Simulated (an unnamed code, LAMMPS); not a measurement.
# Settings and their price: liquid 52SiO2-48Li2O (mol %) at 2550 K (69 atoms)

Density of this cell: 2.33 g/cm³. The cell holds 69 atoms: 12 Si, 22 Li and 35 O. Its edges and angles: a = 9.078 Å, b = 9.078 Å, c = 9.078 Å, α = 90.0°, β = 90.0°, γ = 90.0°. 69 atoms (12 Si, 22 Li, 35 O) placed at random at 2.33 g/cm³, melted at 4000 K for 10 ps at fixed volume with the Morse and Coulomb pair potential with partial charges (Pedone, Malavasi, Menziani, Cormack and Segre, J. Phys. Chem. B 110, 11780 (2006)). Snapshot at the end of a hold of 10 ps at 2550 K and fixed volume.

Geometry: as built.

Reference run: Kohn-Sham DFT, PBE, PAW (set soft_2), plane waves (unnamed code), cutoff 420 eV, Γ point, gaussian smearing of 0.05 eV.

| Item | Value |
| --- | --- |
| r.m.s. force component | 3.236 eV/Å |
| pressure | 12.5 GPa |
| gap (highest filled to lowest empty level) | 1.698 eV |
| SCF cycles | 11 |
| time | 14 s on 4 threads of Arm Neoverse N1, shared host |

**Question.** The same geometry is run again with each of these changes. How far do the results move, and how long does each run take?
- support functions low
- functional HSE06
- spin polarised
- functional r2SCAN (500 eV)
- cutoff 200 eV

Differences are against the plane-wave reference (Kohn-Sham DFT, PBE, PAW (set soft_2), plane waves), whose r.m.s. force component is 3.24 eV/Å. Energies are set beside the reference only for runs with its functional, potentials and electron count. The program adds a Pulay correction for the finite basis to its stress, so pressure follows the cutoff otherwise than in a code without one. Times are for 4 threads of Arm Neoverse N1, shared host. The reference's time includes grids, which some other runs skip.

```
                       run  Δ force, r.m.s. (meV/Å)  share of r.m.s. force (%)  Δ energy (meV/atom)  Δ pressure (GPa)  Δ gap (eV)  cycles     time  host memory (GiB)
                 reference                        -                          -                    -                 -           -      11     14 s               0.86
     support functions low                    0.796                     0.0246                -3.49           -0.0031      1.0e-4      13  2.7 min                2.2
          functional HSE06                      217                       6.70                    -             -4.28        1.44      16  2.4 min                1.8
          spin polarised §                    0.008                     2.0e-4                    0                 0     -1.0e-4      15     18 s                1.2
functional r2SCAN (500 eV)                      179                       5.52                    -             -4.04       0.377      10     40 s                2.1
             cutoff 200 eV                      466                       14.4                 3418            -0.116      -0.177      11    5.8 s               0.46
```

§ No starting moments were typed, so this run doesn't test for magnetism.

Among the changes of functional, dispersion, potentials or spin set against this reference that can be judged, functional HSE06 moves the forces most, by 217 meV/Å r.m.s. (6.7 %). Left aside, for changing more than the model or being in doubt: spin polarised (0.008 meV/Å). Among numerical settings the force difference runs from 0.80 meV/Å (support functions low) to 466 meV/Å (cutoff 200 eV). At 69 atoms the run with support functions low takes roughly 12 times the time of plane waves (whose run also made extra analyses, so the like-for-like ratio is larger), in 13 SCF cycles against 11. Differences between support functions and plane waves include what basis error the plane-wave run still has. The gap changes by +1.44 eV with HSE06. 

[Logs are printed without paths, hosts, clocks, repeated set-up lines and the standing remarks that a program may print on its own settings, such as how far it seeks lower states.]

[Hosts, paths, dates, database ids (printed as entryN), source tags and the programs' standing remarks are cut or masked in the printed files.]
